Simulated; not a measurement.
## Sn (Fd-3m, 2 atoms in the cell): modes against uniaxial strain along [001]

Aim: how do the optical modes of Sn (Fd-3m, 2 atoms in the cell) shift and split under this strain?

Calculated with an electronic-structure code; DFT PBEsol, scalar-relativistic, plane waves, PAW; PAW set soft_1.

The database entry behind the starting cell differs from later determinations by our own check (about 0.3 % short, nanocrystals), so it need not match the best structure at ambient conditions.

## (1) Set-up

The structure is cubic, space group Fd-3m (No. 227). Conventional cell: a = 6.467 Å, b = 6.467 Å, c = 6.467 Å, α = 90.00°, β = 90.00°, γ = 90.00°. Sn has 4 Sn at 2.80 Å nearest.

## (2) Relaxation

The cell and atoms are relaxed, since residual forces and stress would shift the frequencies.

The input, input.yaml:

```yaml
crystal:
  lattice:
    - [0.0, 3.2333428, 3.2333428]
    - [3.2333428, 0.0, 3.2333428]
    - [3.2333428, 3.2333428, 0.0]
  atoms:
    - { symbol: Sn, position: [0.5, 0.5, 0.5] }
    - { symbol: Sn, position: [0.75, 0.75, 0.75] }
kpoints:
  mp_grid: { grid: [12, 12, 12] }
hamiltonian:
  xc: pbesol
  pseudopotentials: { kind: paw, paw: { folder: soft_1 }, xc_functional: pbe }
scf:
  occupations: { method: gaussian, width: 0.1 }
output:
  forces: true
  stress: true
  eigenvalues: true
  write_density: true
  write_potential: true
  elf: true
  volumetric_format: npy
relax:
  adjacent_minimum: "off"
  f_tol: 0.005
  max_steps: 80
  cell: { stress_tol: 0.05 }
```

On the command line:

```sh
$ dft run input.yaml --threads 4 --pin off --max-ram 10240MiB --backend cpu --events-out ev --progress --plain --runs-dir out
```

Numbers of over 12 decimals in the logs are rounded to 6 here.

The log of the run:

```text
Engine: dft, aarch64-unknown-linux-gnu
Pseudopotentials: kind: paw
Pseudopotential: Sn, paw, valence charge 14, recommended cutoff 420 eV (normal), soft_1/Sn.paw
Functional definition: PBEsol
  exchange = pbesol_x
  correlation = pbesol_c
Crystal: 2 atoms, lattice volume = 67.606 Å³
Basis set: ecut = 420 eV, 1363 PW (Γ), exchange–correlation on 64×64×64 points (8 copies of the dense FFT grid, shifted against one another)
Bands: 18, of which v1, the nominal top of the filled ones, is band 14 counted from 1 (13 counted from 0)
Symmetry: 48 space group operations
Space group: Fd-3m (ITA 227), of the structure as read, at distance tolerance 4.1e-5 Å
k-points: 72 of 1728
Non-local potential: Sn, projectors of the file, l = 0: 2, l = 1: 2, l = 2: 2, l = 3: 1
PAW form: soft (Blöchl's): semilocal exchange-correlation on the pseudo side does not see the compensation charge
PAW frozen core: Sn, regenerated for the run's functional, and the local potential with it (the file was generated under x = pbe(κ = 0.804, μ = 0.219515), c = pbe(β = 0.066725))
PAW one-centre angular grid: Sn, 590 points (default); XC on 64 Gauss nodes
Initial density: superposition of atomic densities (chi_scale 0.1, normalization cell)
Initial wavefunctions: pseudopotential atomic-orbital guess
Functional: x = pbesol(κ = 0.804, μ = 0.123457), c = pbesol(β = 0.046)
SCF iter   1: F=—  HF=-11899.708604 eV  |F-HF|=—  |Δ(HF+E_count)|=         —  Δρ=2.22e-2  dr2=3.48e-1  ethr=3.10e-3  ⟨swp⟩=5.9  Hψ=7221  notcnv=0
preconditioner: auto → Kerker (q_TF=auto, 2.356 Å⁻¹)  [metal: Δε(μ)=0.090 eV  Ē_g=19.994 eV  σ=0.100 eV  W_gap=0.41  n_scr=14 (ndim 8)  ℏωp=23.9 eV  f_vac=0.003  D(μ)=0.16/eV (n_scr^D=0)]
SCF iter   2: F=—  HF=-11899.666668 eV  |F-HF|=—  |Δ(HF+E_count)|=   4.19e-2  Δρ=1.45e-2  dr2=1.67e-1  ethr=1.24e-3  ⟨swp⟩=2.0  Hψ=2087  notcnv=0
SCF iter   3: F=—  HF=-11899.633944 eV  |F-HF|=—  |Δ(HF+E_count)|=   3.27e-2  Δρ=2.69e-3  dr2=1.35e-2  ethr=5.95e-4  ⟨swp⟩=2.0  Hψ=1540  notcnv=0
SCF iter   4: F=—  HF=-11899.634484 eV  |F-HF|=—  |Δ(HF+E_count)|=   5.41e-4  Δρ=1.47e-3  dr2=2.79e-3  ethr=4.82e-5  ⟨swp⟩=2.0  Hψ=1545  notcnv=0
SCF iter   5: F=—  HF=-11899.635603 eV  |F-HF|=—  |Δ(HF+E_count)|=   1.12e-3  Δρ=2.94e-4  dr2=7.64e-5  ethr=9.97e-6  ⟨swp⟩=2.0  Hψ=1599  notcnv=0
SCF iter   6: F=—  HF=-11899.635682 eV  |F-HF|=—  |Δ(HF+E_count)|=   7.89e-5  Δρ=5.54e-5  dr2=1.40e-6  ethr=2.73e-7  ⟨swp⟩=2.3  Hψ=1799  notcnv=0
SCF iter   7: F=-11899.635688 eV  HF=-11899.635688 eV  |F-HF|=1.17e-7  |Δ(HF+E_count)|=   6.22e-6  Δρ=9.00e-6  dr2=3.43e-8  ethr=3.57e-10  ⟨swp⟩=10.2  Hψ=10263  notcnv=0
SCF 1 converged in 7 iterations: F = -11899.635688 eV  dr2 = 3.43e-8
  greatest PAW one-centre occupation: 0.991 electrons in one spin orbital (limit 2), on the Sn atom at site 1 (counted from 0), in its partial waves of l = 2
relax step   1: F+E_penalty+E_count = -11899.63568830 eV  Δ(F+E_penalty+E_count) = +0.000e0 eV  max|allowed force component| = 1.388e-17 eV/Å  Δτ_max = 0.0000 Å  P = +1.533 GPa  Ω = 67.606 Å³  (7 SCF iters, dr2 threshold 1.00e-7 eV, accepted)
Crystal: 2 atoms, lattice volume = 71.346 Å³
Basis set: ecut = 420 eV, 1411 PW (Γ), exchange–correlation on 64×64×64 points (8 copies of the dense FFT grid, shifted against one another)
Initial density: handed on by an earlier stage of this run
Initial wavefunctions: those handed on with the density
iter 1 solved again at ethr=7.34e-6 eV; its pass at ethr=3.10e-3 eV (dr2=2.05e-3 eV) is discarded
SCF iter   1: F=—  HF=-11899.642730 eV  |F-HF|=—  |Δ(HF+E_count)|=         —  Δρ=1.56e-3  dr2=2.12e-3  ethr=7.34e-6  ⟨swp⟩=2.9  Hψ=9207  notcnv=0
preconditioner: auto → Kerker (q_TF=auto, 2.334 Å⁻¹)  [metal: Δε(μ)=0.071 eV  Ē_g=19.933 eV  σ=0.100 eV  W_gap=0.37  n_scr=14 (ndim 8)  ℏωp=23.3 eV  f_vac=0.108  D(μ)=0.26/eV (n_scr^D=0)]
SCF iter   2: F=—  HF=-11899.642771 eV  |F-HF|=—  |Δ(HF+E_count)|=   4.14e-5  Δρ=1.05e-3  dr2=1.14e-3  ethr=7.34e-6  ⟨swp⟩=1.0  Hψ=1296  notcnv=0
SCF iter   3: F=—  HF=-11899.642863 eV  |F-HF|=—  |Δ(HF+E_count)|=   9.17e-5  Δρ=2.61e-4  dr2=1.24e-4  ethr=4.08e-6  ⟨swp⟩=1.0  Hψ=1296  notcnv=0
SCF iter   4: F=—  HF=-11899.642927 eV  |F-HF|=—  |Δ(HF+E_count)|=   6.44e-5  Δρ=1.40e-4  dr2=2.82e-5  ethr=4.43e-7  ⟨swp⟩=2.8  Hψ=2183  notcnv=0
SCF iter   5: F=—  HF=-11899.642946 eV  |F-HF|=—  |Δ(HF+E_count)|=   1.89e-5  Δρ=1.83e-5  dr2=3.05e-7  ethr=1.01e-7  ⟨swp⟩=2.9  Hψ=2257  notcnv=0
SCF iter   6: F=-11899.642947 eV  HF=-11899.642947 eV  |F-HF|=2.38e-8  |Δ(HF+E_count)|=   8.62e-7  Δρ=3.50e-6  dr2=7.35e-9  ethr=7.14e-10  ⟨swp⟩=12.0  Hψ=10071  notcnv=0
SCF 2 converged in 6 iterations: F = -11899.642947 eV  dr2 = 7.35e-9
relax step   2: F+E_penalty+E_count = -11899.64294718 eV  Δ(F+E_penalty+E_count) = -7.259e-3 eV  max|allowed force component| = 1.850e-17 eV/Å  Δτ_max = 0.0000 Å  P = -0.777 GPa  Ω = 71.346 Å³  energy of the carried Pulay correction = -1.593e-4 eV  (6 SCF iters, dr2 threshold 2.00e-7 eV, accepted)
Crystal: 2 atoms, lattice volume = 70.042 Å³
iter 1 solved again at ethr=8.37e-7 eV; its pass at ethr=3.10e-3 eV (dr2=2.34e-4 eV) is discarded
SCF iter   1: F=—  HF=-11899.646420 eV  |F-HF|=—  |Δ(HF+E_count)|=         —  Δρ=5.28e-4  dr2=2.38e-4  ethr=8.37e-7  ⟨swp⟩=2.4  Hψ=8236  notcnv=0
preconditioner: auto → none  [insulator: Δε(μ)=0.112 eV  Ē_g=19.988 eV  σ=0.100 eV  W_gap=0.54  n_scr=14 (ndim 8)  ℏωp=23.5 eV  f_vac=0.084  D(μ)=0.25/eV (n_scr^D=0)  ε∞_Penn≈2.4]
SCF iter   2: F=—  HF=-11899.646420 eV  |F-HF|=—  |Δ(HF+E_count)|=   8.65e-7  Δρ=2.48e-4  dr2=4.83e-5  ethr=8.37e-7  ⟨swp⟩=1.0  Hψ=1296  notcnv=0
SCF iter   3: F=—  HF=-11899.646430 eV  |F-HF|=—  |Δ(HF+E_count)|=   9.69e-6  Δρ=2.28e-5  dr2=3.08e-7  ethr=1.73e-7  ⟨swp⟩=2.0  Hψ=1584  notcnv=0
SCF iter   4: F=-11899.646430 eV  HF=-11899.646430 eV  |F-HF|=9.34e-9  |Δ(HF+E_count)|=   1.76e-7  Δρ=8.29e-6  dr2=4.02e-8  ethr=7.14e-10  ⟨swp⟩=11.7  Hψ=10230  notcnv=0
SCF 3 converged in 4 iterations: F = -11899.646430 eV  dr2 = 4.02e-8
relax step   3: F+E_penalty+E_count = -11899.64643027 eV  Δ(F+E_penalty+E_count) = -3.483e-3 eV  max|allowed force component| = 8.789e-17 eV/Å  Δτ_max = 0.0000 Å  P = -0.052 GPa  Ω = 70.042 Å³  energy of the carried Pulay correction = -1.047e-4 eV  (4 SCF iters, dr2 threshold 2.00e-7 eV, accepted)
[...]
relax step   4: F+E_penalty+E_count = -11899.64644876 eV  Δ(F+E_penalty+E_count) = -1.850e-5 eV  max|allowed force component| = 4.163e-17 eV/Å  Δτ_max = 0.0000 Å  P = +0.002 GPa  Ω = 69.950 Å³  energy of the carried Pulay correction = -1.009e-4 eV  (3 SCF iters, dr2 threshold 6.83e-9 eV, accepted)
Initial wavefunctions: pseudopotential atomic-orbital guess (no wavefunctions were taken with the density)
iter 1 solved again at ethr=2.27e-7 eV; its pass at ethr=3.10e-3 eV (dr2=6.34e-5 eV) is discarded
SCF iter   1: F=—  HF=-11899.646534 eV  |F-HF|=—  |Δ(HF+E_count)|=         —  Δρ=4.62e-5  dr2=6.69e-8  ethr=2.27e-7  ⟨swp⟩=4.0  Hψ=11103  notcnv=0
SCF iter   2: F=—  HF=-11899.646550 eV  |F-HF|=—  |Δ(HF+E_count)|=   1.65e-5  Δρ=2.28e-5  dr2=1.53e-8  ethr=2.39e-10  ⟨swp⟩=2.0  Hψ=2294  notcnv=0
SCF iter   3: F=—  HF=-11899.646554 eV  |F-HF|=—  |Δ(HF+E_count)|=   3.95e-6  Δρ=4.10e-6  dr2=5.07e-10  ethr=5.46e-11  ⟨swp⟩=2.3  Hψ=1572  notcnv=0
SCF iter   4: F=-11899.646554 eV  HF=-11899.646554 eV  |F-HF|=4.06e-10  |Δ(HF+E_count)|=   1.29e-7  Δρ=2.94e-7  dr2=1.06e-11  ethr=1.00e-12  ⟨swp⟩=5.4  Hψ=6901  notcnv=0
SCF 5 converged in 4 iterations: F = -11899.646554 eV  dr2 = 1.06e-11
relax step   5: F+E_penalty+E_count = -11899.64655419 eV  Δ(F+E_penalty+E_count) = -1.054e-4 eV  max|allowed force component| = 1.026e-17 eV/Å  Δτ_max = 0.0000 Å  P = +0.002 GPa  Ω = 69.950 Å³  stress off target by 2.28e-3 GPa  SCF on the basis re-selected at this cell (its energy is not comparable with the rows above)  (4 SCF iters)
basis re-selected at this cell: Δ(F+E_penalty+E_count) = -1.054e-4 eV, ΔP = +0.000 GPa vs the last step (what re-selecting the basis moved, of the pressure what is left beyond the Pulay correction that the steps carried, after the strain that the cell walked since its last selection, with what the two solves' SCF thresholds leave and, on support functions, any second-order correction that the steps lacked; it is no m [...]
SCF converged after 4 iterations
Free energy (F): -11899.646554 eV
Harris-Foulkes:  -11899.646554 eV  (|F-HF|=4.06e-10)
Internal energy: -11899.645310 eV  (E = F + TS)
E sigma→0 (E₀):  -11899.645932 eV
Entropy (-TS):   -0.001244 eV (-0.622 meV/atom)
Fermi energy:    7.414299 eV
--- Per-component energies (eV) ---
  E_band       = -256.825783
  E_kinetic    = 336.748438
  E_local      = -2650.997844  (includes V_loc(G=0)·N_el)
  E_nonlocal   = 293.806630
  E_hartree    = 1286.219545
  E_xc         = -248.908417
  E_vxc        = -160.233592  (∫ρ·V_xc dr)
  E_paw        = -8592.620806  (= ΣΔE_a)
  E_vpaw       = -648.589009  (= ΣTr[D̂ρ^β])
  E_aug_tail   = 0.000579  (compensation charges beyond the density's cutoff)
  E_ewald      = -2324.463114
  E_core_change = 0.569679  (= ΣΔE_core)
  E_smearing   = -0.001244  (= −TS)
  E_closure    = 0.000000  (closes the sum)
  Σ components = -11899.646554   (vs F -11899.646554, Δ=0.00e0)
--- Forces (eV/Å), atoms counted from 1 ---
  atom   1  Sn     0.00000000     0.00000000     0.00000000
  atom   2  Sn     0.00000000     0.00000000     0.00000000
  max |Σ_I F_I| component: 5.55e-17 eV/Å
--- Stress (GPa, compression-positive) ---
        0.002284      -0.000000       0.000000
        0.000000       0.002284      -0.000000
        0.000000      -0.000000       0.002284
  P = ⅓ Tr σ = 0.0023 GPa (0.023 kbar)
--- Band table (eV; the first three rows and the last of 72) ---
  k-point 0: bands = [... 10 lower, -3.0429, 6.5756, 7.5195, 7.5195, 7.5195, 9.5780, 9.5780, 9.5780]
  k-point 1: bands = [... 10 lower, -2.9771, 5.7844, 7.3828, 7.3828, 7.8717, 9.7540, 9.7540, 9.8450]
  k-point 2: bands = [... 10 lower, -2.7824, 4.5799, 7.0900, 7.0900, 7.8920, 10.1284, 10.1284, 10.6808]
  k-point 71: bands = [... 10 lower, 0.0332, 0.0332, 4.4687, 4.4687, 10.7570, 10.7570, 11.4022, 11.4022]
--- Relaxed structure (4 steps of the walk, 4 accepted, 1 SCFs on fresh bases) ---
  F+E_penalty+E_count = -11899.64655419 eV   max|allowed force component| = 1.026e-17 eV/Å   (the final SCF, on the basis selected at the relaxed cell)
  cell:  # Å, volume = 69.9500 Å³
    - [0, 3.270287, 3.270287]
    - [3.270287, 0, 3.270287]
    - [3.270287, 3.270287, 0]
  atoms:
    - { symbol: Sn, position: [0.500000, 0.500000, 0.500000] }
    - { symbol: Sn, position: [0.75, 0.75, 0.75] }
```

It took 5.7 s on 4 threads of Arm Neoverse V2, shared host; peak memory 0.39 GiB.

Step by step:

```tsv
step	energy less that of the first step (eV)	largest force component (eV/Å)	pressure (GPa)	volume (Å³)
1	0.0000	0.0000	1.53	67.61
2	-0.0073	0.0000	-0.78	71.35
3	-0.0107	0.0000	-0.05	70.04
4	-0.0108	0.0000	0.00	69.95
5*	-0.0109	0.0000	0.00	69.95
```

Relaxation steps marked * repeat the geometry before them on a plane-wave basis chosen anew for their cell, so energy and pressure can jump there.

The run keeps the 48 symmetry operations that it works with, so distortions that break them were not tested.

```tsv
conventional cell, symmetrised	before	after	change
a (Å)	6.467	6.541	+1.1 %
b (Å)	6.467	6.541	+1.1 %
c (Å)	6.467	6.541	+1.1 %
volume (Å³/atom)	33.80	34.98	+3.5 %
```

Final coordinates:

```xyz
2
Lattice="0.0000 3.2703 3.2703 3.2703 0.0000 3.2703 3.2703 3.2703 0.0000" Properties=species:S:1:pos:R:3 pbc="T T T"
Sn    3.2703    3.2703    3.2703
Sn    4.9054    4.9054    4.9054
```

Numbers from this step:

| Quantity | Value |
| --- | --- |
| pressure | 0.002284 GPa |
| volume per atom | 34.98 Å³ |
| gap on the k-mesh | 0 eV |

Electrostatic potential energy in the ac plane of a cell with a along [110], b along [-110] and c along [001] of the cube at fractional y = 0.000, with atoms of Sn within 0.2 Å of it. With pseudopotentials it is smooth inside the atoms' cores, unlike the true potential.

Ten even steps from '0' (-20 eV) to '9' (12 eV), each cell a mean:
```
93068999983079306899998307
00379999986100037999998610
35789999998633578999999863
88899999999888889999999988
99999999999999999999999999
99999999999999999999999999
99999999999999999999999999
99999999999999999999999999
99999999999999999999999999
99998888899999999888889999
99987534689999998753468999
99973000168999997300016899
99860397038999986039703899
88860599037888886059903788
67761053047766776105304776
02675100377400267510037740
50277766774035027776677403
95068888872099506888887209
```
Columns run along a (9.2 Å; values clipped at the 3rd and 97th percentile), rows up along c (6.5 Å), edges of the conventional cell, whose origin can differ from the input's. Atoms in or near the plane, at fractional coordinates: Sn at (0.00, 0.00), Sn at (0.50, 0.00), Sn at (0.25, 0.25), Sn at (0.75, 0.25).

ELF in the ac plane of a cell with a along [110], b along [-110] and c along [001] of the cube at fractional y = 0.000, with atoms of Sn within 0.2 Å of it. It is the smooth field of the valence electrons, not physical close to the nuclei.

Values, 10 rows by 16 columns, each cell a mean:
```
0.08 0.28 0.36 0.22 0.18 0.34 0.32 0.12 0.08 0.28 0.36 0.22 0.18 0.34 0.32 0.12
0.33 0.35 0.22 0.05 0.04 0.16 0.33 0.34 0.33 0.35 0.22 0.05 0.04 0.16 0.33 0.34
0.28 0.18 0.06 0.02 0.01 0.04 0.15 0.26 0.28 0.18 0.06 0.02 0.01 0.04 0.15 0.26
0.06 0.03 0.02 0.03 0.04 0.03 0.03 0.05 0.06 0.03 0.02 0.03 0.04 0.03 0.03 0.05
0.01 0.03 0.10 0.19 0.21 0.13 0.04 0.02 0.01 0.03 0.10 0.19 0.21 0.13 0.04 0.02
0.03 0.12 0.31 0.36 0.36 0.33 0.18 0.04 0.03 0.12 0.31 0.36 0.36 0.33 0.18 0.04
0.12 0.29 0.33 0.19 0.15 0.30 0.33 0.16 0.12 0.29 0.33 0.19 0.15 0.30 0.33 0.16
0.38 0.49 0.32 0.05 0.02 0.24 0.47 0.41 0.38 0.49 0.32 0.05 0.02 0.24 0.47 0.41
0.29 0.47 0.49 0.26 0.22 0.42 0.54 0.32 0.29 0.47 0.49 0.26 0.22 0.42 0.54 0.32
0.04 0.26 0.51 0.43 0.40 0.53 0.34 0.07 0.04 0.26 0.51 0.43 0.40 0.53 0.34 0.07
```
Columns run along a (9.2 Å), rows up along c (6.5 Å), edges of the conventional cell, whose origin can differ from the input's. Atoms in or near the plane, at fractional coordinates: Sn at (0.00, 0.00), Sn at (0.50, 0.00), Sn at (0.25, 0.25), Sn at (0.75, 0.25).

Valence density in the ac plane of a cell with a along [110], b along [-110] and c along [001] of the cube at fractional y = 0.000, with atoms of Sn within 0.2 Å of it. It is the smooth field of the valence electrons, not physical close to the nuclei.

Values in units of 1e0 e/Å³, 10 rows by 16 columns, each cell a mean:
```
5.9 1.2 0.1 0.1 0.0 0.1 0.6 4.5 5.9 1.2 0.1 0.1 0.0 0.1 0.6 4.5
0.5 0.2 0.1 0.0 0.0 0.0 0.1 0.4 0.5 0.2 0.1 0.0 0.0 0.0 0.1 0.4
0.1 0.1 0.0 0.0 0.0 0.0 0.0 0.1 0.1 0.1 0.0 0.0 0.0 0.0 0.0 0.1
0.0 0.0 0.0 0.0 0.0 0.0 0.0 0.0 0.0 0.0 0.0 0.0 0.0 0.0 0.0 0.0
0.0 0.0 0.0 0.1 0.1 0.0 0.0 0.0 0.0 0.0 0.0 0.1 0.1 0.0 0.0 0.0
0.0 0.0 0.1 0.2 0.3 0.1 0.0 0.0 0.0 0.0 0.1 0.2 0.3 0.1 0.0 0.0
0.0 0.1 0.4 2.8 3.7 0.8 0.1 0.0 0.0 0.1 0.4 2.8 3.7 0.8 0.1 0.0
0.1 0.2 0.9 6.9 9.1 1.8 0.2 0.1 0.1 0.2 0.9 6.9 9.1 1.8 0.2 0.1
1.0 0.4 0.4 1.6 2.1 0.6 0.4 0.8 1.0 0.4 0.4 1.6 2.1 0.6 0.4 0.8
7.9 1.6 0.3 0.2 0.2 0.2 0.8 6.0 7.9 1.6 0.3 0.2 0.2 0.2 0.8 6.0
```
Columns run along a (9.2 Å), rows up along c (6.5 Å), edges of the conventional cell, whose origin can differ from the input's. Atoms in or near the plane, at fractional coordinates: Sn at (0.00, 0.00), Sn at (0.50, 0.00), Sn at (0.25, 0.25), Sn at (0.75, 0.25).

In this step the volume went from 33.80 to 34.98 Å³/atom.

## (3) Tight relaxation

At this level the gap closes at Γ, and partly filled states there would soften the modes. So, after a tight relaxation on a Γ-centred mesh that is not shown, the volume is relaxed again on 12×12×12 points shifted off Γ, the mesh of all runs that follow.

The input, input.yaml:

```yaml
crystal:
  lattice:
    - [0.0, 3.2702873191, 3.2702873191]
    - [3.2702873191, 0.0, 3.2702873191]
    - [3.2702873191, 3.2702873191, 0.0]
  atoms:
    - { symbol: Sn, position: [0.5, 0.5, 0.5] }
    - { symbol: Sn, position: [0.75, 0.75, 0.75] }
kpoints:
  mp_grid: { grid: [12, 12, 12], shift: [0.5, 0.5, 0.5] }
hamiltonian:
  xc: pbesol
  pseudopotentials: { kind: paw, paw: { folder: soft_1 }, xc_functional: pbe }
scf:
  occupations: { method: gaussian, width: 0.015 }
output:
  forces: true
  stress: true
  eigenvalues: true
relax:
  adjacent_minimum: "off"
  f_tol: 0.001
  max_steps: 60
  cell: { stress_tol: 0.01, fix: [shape] }
```

The log of the run:

```text
[...]
k-point 181: bands = [... 10 lower, -1.4051, 1.2083, 5.6985, 6.2694, 7.9788, 10.5326, 10.8371, 13.2647]
--- Relaxed structure (3 steps of the walk, 2 accepted, 1 SCFs on fresh bases) ---
[...]
cell:  # Å, volume = 69.9102 Å³
    - [0, 3.269667, 3.269667]
    - [3.269667, 0, 3.269667]
    - [3.269667, 3.269667, 0]
  atoms:
    - { symbol: Sn, position: [0.499938, 0.499938, 0.499938] }
    - { symbol: Sn, position: [0.750062, 0.750062, 0.750062] }
[key lines of the parts left out:]
SCF converged after 4 iterations
Free energy (F): -11899.646822 eV
Fermi energy:    7.457786 eV
P = ⅓ Tr σ = -0.0020 GPa (-0.020 kbar)
```

Run time: 11 s. Hardware: 4 threads; peak memory 0.48 GiB.

Little changed from the start: no atom moved by 0.005 Å and no cell edge by 0.1 %.

This step gave:

```
pressure        : -0.001969 GPa
volume per atom : 34.96 Å³
```

The largest force component left is 0.13 meV/Å and the pressure is -0.002 GPa, within the tolerances set. The cell now holds 34.96 Å³/atom.

(Part 1 of 2 ends here.)

[Logs are printed without paths, hosts, clocks, repeated set-up lines and the standing remarks that a program may print on its own settings, such as how far it seeks lower states.]

[Hosts, paths, dates, database ids (printed as entryN), source tags and the programs' standing remarks are cut or masked in the printed files.]
